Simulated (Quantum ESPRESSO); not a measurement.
# BeSe: vibrational entropy S against temperature, fitted and tested on a withheld row

The database entry behind the starting cell differs from later determinations by our own check (about 1.3 % short), so it need not match the best structure at ambient conditions.

System: BeSe, 1 Be and 1 Se in the cell, space group F-43m. Cell as run: a = 3.595, b = 3.595, c = 3.595 Å, angles 60.0, 60.0, 60.0°, 2 atoms. From the study “BeSe (F-43m): how dense a q mesh”.

Method: DFT LDA, scalar-relativistic, plane waves, GBRV ultrasoft pseudopotentials (Quantum ESPRESSO 7.5). Settings shared by all rows: cutoff 45 Ry, 8×8×8 k-mesh, fixed occupations, 4×4×4 q-mesh, acoustic sum rule “simple”, DOS mesh 15×15×15. The two densest meshes still part, so the bands between solved points are not converged. Each mesh is exact only on its own points: even meshes hold the zone-boundary points at one half, odd ones interpolate them. These are harmonic frequencies at zero temperature: anharmonic shifts and linewidths and thermal expansion are left out.

Harmonic thermodynamic functions per atom, summed over the density of states scaled to three modes an atom; melting is ignored.

Computed values, one withheld:

```tsv
temperature (K)	vibrational entropy S (J/mol-atom/K)
0	0.00
50	1.45
100	5.83
200	14.24
300	21.37
400	?
500	32.21
600	36.40
700	40.02
800	43.20
900	46.04
1000	48.59
```

**Question.** Choose a law, fit it, and give the withheld vibrational entropy S (temperature = 400 K).

**Law.** At high temperature the harmonic entropy is S = 3R [ln(T/θ₀) + 1] + b/T², with kθ₀ the geometric mean of ħω, so S − 3R ln T is a straight line in 1/T² (3R = 24.943 J/(mol K), T in K). Only rows from 300 K up are used. In symbols, S − 3R ln T = c0 + c1 (10⁴/T²), with vibrational entropy S in J/mol-atom/K.

**Fit.** Least squares on 7 rows: the means are 0.0338953 for 10⁴/T² and -123.02 for S − 3R ln T; the sums about the means are Sxx = 0.00758787 and Sxy = 0.20994. So c1 = Sxy/Sxx = 27.6679 and c0 = -123.02 − c1 × 0.0338953 = -123.957.

```tsv
temperature (K)	10⁴/T²	S − 3R ln T	computed	fit	computed − fit
300	0.11111	-120.9017	21.37	21.389	-0.019
500	0.04	-122.8035	32.21	32.163	0.047
600	0.027778	-123.1612	36.40	36.373	0.027
700	0.020408	-123.3862	40.02	40.014	0.006
800	0.015625	-123.5369	43.20	43.212	-0.012
900	0.012346	-123.6349	46.04	46.059	-0.019
1000	0.01	-123.7129	48.59	48.623	-0.033
```

The intercept is 3R (1 − ln θ₀), so θ₀ = exp(1 − c0/3R) = 391 K, or 272 cm⁻¹.

**Prediction.** At temperature = 400 K, 10⁴/T² = 0.0625, the fit gives S − 3R ln T = -122.2278, so the law predicts 27.220 J/mol-atom/K. The computed value is 27.28 J/mol-atom/K, 0.060 above the prediction (0.2 % of it). The row lies between fitted rows, so this is an interpolation.

Wall times in the study that this comes from, which may hold more runs than are used here (LDA, BeSe, 2 atoms, k-mesh 8×8×8, cutoff 45 Ry), on shared hosts:

| program | run | q-mesh | hardware | wall time |
| --- | --- | --- | --- | --- |
| Quantum ESPRESSO's pw.x | SCF | – | 4 MPI ranks of Arm Neoverse V2 | 3 s |
| Quantum ESPRESSO's ph.x | phonons by linear response | 4×4×4 | 4 MPI ranks of Arm Neoverse V2 | 16 min |
| Quantum ESPRESSO's matdyn.x | phonon density of states | 4×4×4 | 1 thread of Arm Neoverse V2 | 4.4 s |

Each time is that of one step. Some steps read the files of earlier runs, which need not all be listed here.

[Host names and launcher messages were left out of these logs when they were recorded.]

[Logs are printed without paths, hosts, clocks, repeated set-up lines and the standing remarks that a program may print on its own settings, such as how far it seeks lower states.]

[Hosts, paths, dates, database ids (printed as entryN), source tags and the programs' standing remarks are cut or masked in the printed files.]
